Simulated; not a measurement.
# CeAl4Si2Rh: which magnetic order is lowest

A self-consistent run ends on one state, which hangs on the start. Several orders of CeAl4Si2Rh are therefore started and their energies compared.

Calculated with an electronic-structure code; PBE with U = 6 eV on Ce f; plane-wave spin-polarised DFT, collinear, default PAW files, self-consistent single point.

Experimental background.

“Magnetic structure of the antiferromagnetic Kondo lattice compounds CeRhAl4Si2 and CeIrAl4Si2” (2015, arxiv:1503.06860) reports for CeRhAl4Si2, tetragonal KCu4S3 type, by neutron powder diffraction, magnetic Rietveld (ground flux-grown single crystals, 3.2 K): moment (ordered moment per Ce) 1.14 ± 0.02 μB.

In doubt: a part-filled 4f shell, where there is one, can sit in one of many states, so energies may not be the lowest and differences between runs may mislead.

## Step 1: Set-up

It takes space group P4/mmm (No. 123, tetragonal). The conventional cell has a = 4.245 Å, b = 4.245 Å, c = 7.907 Å, α = 90.00°, β = 90.00°, γ = 90.00°. Nearest to Ce lie 8 Si at 3.21 Å and 8 Al at 3.36 Å. Nearest to Al lie 2 Rh at 2.52 Å and 2 Si at 2.58 Å and 5 Al at 2.70 to 3.00 Å and 2 Ce at 3.36 Å. Nearest to Si lie 1 Si at 2.28 Å and 4 Al at 2.58 Å and 4 Ce at 3.21 Å. Nearest to Rh lie 8 Al at 2.52 Å. Farther neighbours are not listed.

## Step 2: Start 1: ferro +

The first start has every moment pointing the same way.

Contents of input.yaml:

```yaml
crystal:
  lattice:
    - [4.245376, 0.0, 0.0]
    - [0.0, 4.245376, 0.0]
    - [0.0, 0.0, 7.90682]
  atoms:
    - { symbol: Ce, position: [0.0, 0.0, 0.5], spin: 1.0 }
    - { symbol: Al, position: [0.0, 0.5, 0.829271] }
    - { symbol: Al, position: [0.5, 0.0, 0.829271] }
    - { symbol: Al, position: [0.0, 0.5, 0.170729] }
    - { symbol: Al, position: [0.5, 0.0, 0.170729] }
    - { symbol: Si, position: [0.5, 0.5, 0.64407] }
    - { symbol: Si, position: [0.5, 0.5, 0.35593] }
    - { symbol: Rh, position: [0.0, 0.0, 0.0] }
magnetization:
  spin_polarized: true
kpoints:
  mp_grid: { grid: [10, 10, 6] }
hamiltonian:
  xc: pbe
  hubbard: { sites: [{ species: Ce, l: f, u_eff: 6.0 }] }
scf:
  occupations: { method: fermi_dirac, width: 0.1 }
checkpoint:
  write: ground.run
  compress: false
  write_wavefunctions: false
  write_every: 100000
```

Command:

```sh
> dft run input.yaml --threads 4 --pin off --max-ram 8192MiB --backend cpu --events-out ev --progress --plain --runs-dir out
```

Numbers of over 12 decimals in the logs are rounded to 6 here.

What it wrote:

```text
Ce: projections on atomic orbitals take those of the free atom [Kr 4d10] 4f1 5s2 5p6 5d1 6s2, of charge +0.00 (hamiltonian.pseudopotentials.projection_atoms); the dataset's partial waves leave at most 1.4e-5 of an orbital's norm unspanned inside its sphere
Al: projections on atomic orbitals take those of the free atom [Ne] 3s2 3p1, of charge +0.00 (hamiltonian.pseudopotentials.projection_atoms); the dataset's partial waves leave at most 3.3e-8 of an orbital's norm unspanned inside its sphere
Si: projections on atomic orbitals take those of the free atom [Ne] 3s2 3p2, of charge +0.00 (hamiltonian.pseudopotentials.projection_atoms); the dataset's partial waves leave at most 6.1e-8 of an orbital's norm unspanned inside its sphere
Rh: projections on atomic orbitals take those of the free atom [Ar 3d10] 4s2 4p6 4d8 5s1, of charge +0.00 (hamiltonian.pseudopotentials.projection_atoms); the dataset's partial waves leave at most 8.9e-6 of an orbital's norm unspanned inside its sphere
band count auto-derived: 35 (N_el = 49.0; filled up to band 25; 33 by the electrons, moments and atoms)
Engine: dft, aarch64-unknown-linux-gnu
Pseudopotentials: kind: paw
Pseudopotential: Ce, paw, valence charge 12, recommended cutoff 420 eV (normal), Ce.paw
Pseudopotential: Al, paw, valence charge 3, recommended cutoff 420 eV (normal), Al.paw
Pseudopotential: Si, paw, valence charge 4, recommended cutoff 420 eV (normal), Si.paw
Pseudopotential: Rh, paw, valence charge 17, recommended cutoff 420 eV (normal), Rh.paw
Functional definition: PBE
  parameter kappa = 0.804
  parameter beta = 0.066725
  exchange = pbe_x(kappa = kappa, mu = beta*pi^2/3)
  correlation = pbe_c(beta = beta)
Crystal: 8 atoms, lattice volume = 142.506 Å³
Basis set: ecut = 420 eV, 2763 PW (Γ)
Bands: 44, of which v1, the nominal top of the filled ones, is band 25 counted from 1 (24 counted from 0)
Symmetry: 16 space group operations
Space group: P4/mmm (ITA 123), of the structure as read, at distance tolerance 5.2e-5 Å
Magnetic group: BNS 123.339 (UNI 999), of the structure as read, at distance tolerance 5.2e-5 Å
k-points: 84 of 600
Non-local potential: Ce, projectors of the file, l = 0: 3, l = 1: 2, l = 2: 2, l = 3: 3
Non-local potential: Al, projectors of the file, l = 0: 2, l = 1: 2, l = 2: 1
Non-local potential: Si, projectors of the file, l = 0: 2, l = 1: 2, l = 2: 2
Non-local potential: Rh, projectors of the file, l = 0: 3, l = 1: 2, l = 2: 2, l = 3: 1
PAW form: soft (Blöchl's): semilocal exchange-correlation on the pseudo side does not see the compensation charge
PAW one-centre angular grid: Ce, 590 points (default); XC on 64 Gauss nodes
PAW one-centre angular grid: Al, 110 points (default); XC on 64 Gauss nodes
PAW one-centre angular grid: Si, 110 points (default); XC on 64 Gauss nodes
PAW one-centre angular grid: Rh, 590 points (default); XC on 64 Gauss nodes
Initial density: superposition of atomic densities (chi_scale 0.1, normalization cell, long waves kept (reshape's long-wave potential 0.17 eV rms))
Initial wavefunctions: pseudopotential atomic-orbital guess
Functional: x = pbe(κ = 0.804, μ = 0.219515), c = pbe(β = 0.066725)
SCF iter   1: F=—  HF=-16411.659876 eV  |F-HF|=—  |Δ(HF+E_count)|=         —  Δρ=9.18e-2 (↑7.92e-2 ↓9.18e-2)  dr2=9.79e1  dr2_m=5.36e-1  M=0.965 μB ∫|m|=1.099 μB  β_m=0.30  ethr=3.10e-3  ⟨swp⟩=6.1  Hψ=33599  notcnv=0  defer=264
preconditioner: auto → Kerker (q_TF=auto, 2.284 Å⁻¹)  [metal: Δε(μ)=0.005 eV  Ē_g=7.092 eV  σ=0.100 eV  W_gap=0.01  n_scr=36 (ndim 8)  ℏωp=17.9 eV  f_vac=0.001  D(μ)=4.97/eV (n_scr^D=38)]
spin=Collinear: Kerker preconditioning applied to the charge; magnetization (m = ρ↑ − ρ↓) channel mixes plain (no charge-response kernel on spin).
SCF iter   2: F=—  HF=-16405.005514 eV  |F-HF|=—  |Δ(HF+E_count)|=    6.65e0  Δρ=3.94e-2 (↑2.08e-2 ↓3.94e-2)  dr2=4.59e0  dr2_m=2.78e-1  M=0.985 μB ∫|m|=1.055 μB  β_m=0.29  ethr=3.10e-3  ⟨swp⟩=3.5  Hψ=20235  notcnv=0
SCF iter   3: F=—  HF=-16404.588222 eV  |F-HF|=—  |Δ(HF+E_count)|=   4.17e-1  Δρ=2.82e-2 (↑1.43e-2 ↓2.82e-2)  dr2=2.63e0  dr2_m=1.53e-1  M=0.983 μB ∫|m|=1.062 μB  β_m=0.63  ethr=3.10e-3  ⟨swp⟩=2.6  Hψ=11269  notcnv=0
SCF iter   4: F=—  HF=-16404.209497 eV  |F-HF|=—  |Δ(HF+E_count)|=   3.79e-1  Δρ=1.17e-2 (↑6.42e-3 ↓1.17e-2)  dr2=8.48e-1  dr2_m=2.40e-2  M=0.976 μB ∫|m|=1.070 μB  β_m=0.70  ethr=3.10e-3  ⟨swp⟩=2.9  Hψ=12248  notcnv=0  defer=1
SCF iter   5: F=—  HF=-16404.092681 eV  |F-HF|=—  |Δ(HF+E_count)|=   1.17e-1  Δρ=3.05e-3 (↑2.72e-3 ↓3.05e-3)  dr2=1.90e-1  dr2_m=5.04e-4  M=0.971 μB ∫|m|=1.071 μB  β_m=0.70  ethr=1.73e-3  ⟨swp⟩=2.9  Hψ=11173  notcnv=0
SCF iter   6: F=—  HF=-16404.085643 eV  |F-HF|=—  |Δ(HF+E_count)|=   7.04e-3  Δρ=7.28e-4 (↑7.28e-4 ↓6.90e-4)  dr2=1.55e-2  dr2_m=3.99e-5  M=0.985 μB ∫|m|=1.072 μB  β_m=0.81  ethr=3.88e-4  ⟨swp⟩=1.7  Hψ=9146  notcnv=0
SCF iter   7: F=—  HF=-16404.090280 eV  |F-HF|=—  |Δ(HF+E_count)|=   4.64e-3  Δρ=2.41e-4 (↑2.41e-4 ↓1.66e-4)  dr2=6.18e-4  dr2_m=2.01e-5  M=0.999 μB ∫|m|=1.075 μB  β_m=0.91  ethr=3.16e-5  ⟨swp⟩=1.3  Hψ=7537  notcnv=0
SCF iter   8: F=—  HF=-16404.091388 eV  |F-HF|=—  |Δ(HF+E_count)|=   1.11e-3  Δρ=8.16e-5 (↑8.16e-5 ↓5.12e-5)  dr2=3.00e-5  dr2_m=1.24e-6  M=1.009 μB ∫|m|=1.078 μB  β_m=0.95  ethr=1.26e-6  ⟨swp⟩=2.3  Hψ=9910  notcnv=0
Symmetry: 8 space group operations
k-points: 144 of 600
Initial density: handed on by an earlier stage of this run
SCF iter   1: F=—  HF=-16404.107094 eV  |F-HF|=—  |Δ(HF+E_count)|=         —  Δρ=1.10e-2 (↑1.10e-2 ↓4.71e-4)  dr2=3.42e-2  dr2_m=4.27e-2  M=1.002 μB ∫|m|=1.092 μB  ethr=2.04e-6  ⟨swp⟩=8.5  Hψ=74705  notcnv=0  defer=864
iteration 1: the SCF starts in the orbital order of the open f shells that the search before it chose, by its bands or by converging an SCF in each of two, with that order's moments; no other order was found more than 0.2 meV higher (one found slightly lower counts as degenerate)
preconditioner: auto → Kerker (q_TF=auto, 2.284 Å⁻¹)  [metal: Δε(μ)=0.004 eV  Ē_g=9.234 eV  σ=0.100 eV  W_gap=0.01  n_scr=36 (ndim 8)  ℏωp=19.4 eV  f_vac=0.001  D(μ)=2.38/eV (n_scr^D=16)]
spin=Collinear: Kerker preconditioning applied to the charge; magnetization (m = ρ↑ − ρ↓) channel mixes plain (no charge-response kernel on spin).
SCF iter   2: F=—  HF=-16404.112607 eV  |F-HF|=—  |Δ(HF+E_count)|=         —  Δρ=6.34e-4 (↑2.61e-4 ↓6.34e-4)  dr2=6.06e-4  dr2_m=1.60e-4  M=1.002 μB ∫|m|=1.105 μB  β_m=0.30  ethr=2.04e-6  ⟨swp⟩=4.0  Hψ=38724  notcnv=1  defer=1
Mixer restart at iter 2: flushing history
SCF iter   3: F=—  HF=-16404.112687 eV  |F-HF|=—  |Δ(HF+E_count)|=   7.99e-5  Δρ=4.68e-4 (↑1.73e-4 ↓4.68e-4)  dr2=2.52e-4  dr2_m=8.98e-5  M=1.002 μB ∫|m|=1.105 μB  β_m=0.60  ethr=1.24e-6  ⟨swp⟩=1.0  Hψ=12706  notcnv=0  defer=1
SCF iter   4: F=—  HF=-16404.112821 eV  |F-HF|=—  |Δ(HF+E_count)|=   1.34e-4  Δρ=1.38e-4 (↑9.67e-5 ↓1.38e-4)  dr2=9.97e-5  dr2_m=5.27e-6  M=1.002 μB ∫|m|=1.107 μB  β_m=0.54  ethr=5.14e-7  ⟨swp⟩=2.0  Hψ=18300  notcnv=0  defer=1
SCF iter   5: F=—  HF=-16404.112821 eV  |F-HF|=—  |Δ(HF+E_count)|=   1.84e-7  Δρ=2.35e-5 (↑1.88e-5 ↓2.35e-5)  dr2=2.03e-6  dr2_m=2.54e-7  M=1.002 μB ∫|m|=1.108 μB  β_m=0.71  ethr=2.04e-7  ⟨swp⟩=2.4  Hψ=17863  notcnv=0  defer=1
SCF iter   6: F=—  HF=-16404.112822 eV  |F-HF|=—  |Δ(HF+E_count)|=   9.59e-7  Δρ=6.72e-6 (↑6.18e-6 ↓6.72e-6)  dr2=2.07e-7  dr2_m=1.47e-8  M=1.002 μB ∫|m|=1.108 μB  β_m=0.86  ethr=4.14e-9  ⟨swp⟩=2.0  Hψ=18556  notcnv=0  defer=1
iter 7 did not close the SCF: its close was put off for a magnetic moment that had not settled (scf_convergence_deferred on its scf_iter line)
SCF iter   7: F=-16404.112822 eV  HF=-16404.112822 eV  |F-HF|=4.68e-8  |Δ(HF+E_count)|=   2.32e-7  Δρ=3.27e-6 (↑3.27e-6 ↓1.44e-6)  dr2=1.04e-8  dr2_m=4.93e-9  M=1.002 μB ∫|m|=1.108 μB  β_m=0.93  ethr=2.04e-10  ⟨swp⟩=3.5  Hψ=39192  notcnv=0
SCF iter   8: F=-16404.112822 eV  HF=-16404.112822 eV  |F-HF|=2.47e-8  |Δ(HF+E_count)|=   1.60e-7  Δρ=2.37e-6 (↑2.37e-6 ↓9.18e-7)  dr2=5.24e-9  dr2_m=2.37e-9  M=1.002 μB ∫|m|=1.108 μB  ethr=2.13e-11  ⟨swp⟩=1.2  Hψ=32718  notcnv=0
SCF 1 converged in 8 iterations: F = -16404.112822 eV  dr2 = 5.24e-9
  greatest PAW one-centre occupation: 1.000 electrons in one spin orbital (limit 2), on the Rh atom at site 7 (counted from 0), in its partial waves of l = 0
SCF converged after 16 iterations (8 of them in the search for the orbital order of the open f shells)
Magnetization: 1.0022 μB (25.0011 up, 23.9989 down)
Absolute magnetization: 1.0913 μB (∫|ρ↑−ρ↓|, with the PAW one-centre terms)
Spin contamination: 0.1152 ħ² per cell (⟨S²⟩ above its minimum at these occupations)
Per-site moments (μB) at R_I (Å): [(0.991817, 1.324455), (-0.002641, 1.037673), (-0.00111885, 1.037673), (-0.002641, 1.037673), (-0.00111885, 1.037673), (-0.00363264, 0.939787), (-0.00363264, 0.939787), (-0.00147052, 1.037673)]
Free energy (F): -16404.112822 eV
Harris-Foulkes:  -16404.112822 eV  (|F-HF|=2.47e-8)
Internal energy: -16404.035489 eV  (E = F + TS)
E sigma→0 (E₀):  -16404.074156 eV
Entropy (-TS):   -0.077333 eV (-9.667 meV/atom)
Fermi energy:    10.983411 eV
--- Per-component energies (eV) ---
  E_band       = -216.149247
  E_kinetic    = 1122.172180
  E_local      = -3574.492061  (includes V_loc(G=0)·N_el)
  E_nonlocal   = 408.334336
  E_hartree    = 1413.721294
  E_xc         = -717.818978
  E_vxc        = -740.279750  (∫ρ·V_xc dr)
  E_hubbard    = 0.314416  (on-site DFT+U / exact-exchange correction)
  E_vhub       = -2.619127  (the Hubbard potential's part of the band-sum identity)
  E_paw        = -11962.267578  (= ΣΔE_a)
  E_vpaw       = -256.706085  (= ΣTr[D̂ρ^β])
  E_aug_tail   = 0.000886  (compensation charges beyond the density's cutoff)
  E_ewald      = -3093.999986
  E_smearing   = -0.077333  (= −TS)
  E_closure    = 0.000000  (closes the sum)
  Σ components = -16404.112822   (vs F -16404.112822, Δ=0.00e0)
--- Band table (eV; the first three rows and the last of 288) ---
  k-point 0 ↑: bands = [... 21 lower, 8.9918, 9.3660, 9.3776, 10.5276, 11.1882, 11.3947, 11.4075, 12.4075, ... 15 higher]
  k-point 1 ↑: bands = [... 21 lower, 9.2717, 9.2956, 9.8777, 10.6410, 11.3974, 11.4309, 11.5726, 12.4005, ... 15 higher]
  k-point 2 ↑: bands = [... 21 lower, 9.0937, 9.1742, 10.5396, 10.8640, 11.8087, 11.8489, 11.9224, 12.3505, ... 15 higher]
  k-point 143 ↓: bands = [... 21 lower, 8.2810, 8.3088, 8.5911, 11.7008, 12.5529, 12.5942, 14.4050, 14.4106, ... 15 higher]
Occupation matrices written to <dir>
```

Wall time 59 s (4 threads of Arm Neoverse V2, shared host); peak memory 1.6 GiB.

Reading the cycles: dr2 is the Hartree energy of the density residual (eV), the measure of convergence; HF is the Harris–Foulkes estimate of the energy, which meets the free energy F at convergence.

Site moment by atom:

```tsv
atom	site moment (μB)
Ce1	0.992
Al2	-0.003
Al3	-0.001
Al4	-0.003
Al5	-0.001
Si6	-0.004
Si7	-0.004
Rh8	-0.001
```

The run ends ferromagnetic, with moments up to 0.992 μB.

(Part 1 of 2 ends here.)

[Logs and program files are shortened in this print: banners, set-up blocks, solver, clock and traceback lines can be left out without a mark of their own.]

[Logs are printed without paths, hosts, clocks, repeated set-up lines and the standing remarks that a program may print on its own settings, such as how far it seeks lower states.]

[Hosts, paths, dates, database ids (printed as entryN), source tags and the programs' standing remarks are cut or masked in the printed files.]

[Where a cell is said to come from a database of computed structures, the database is the Materials Project.]
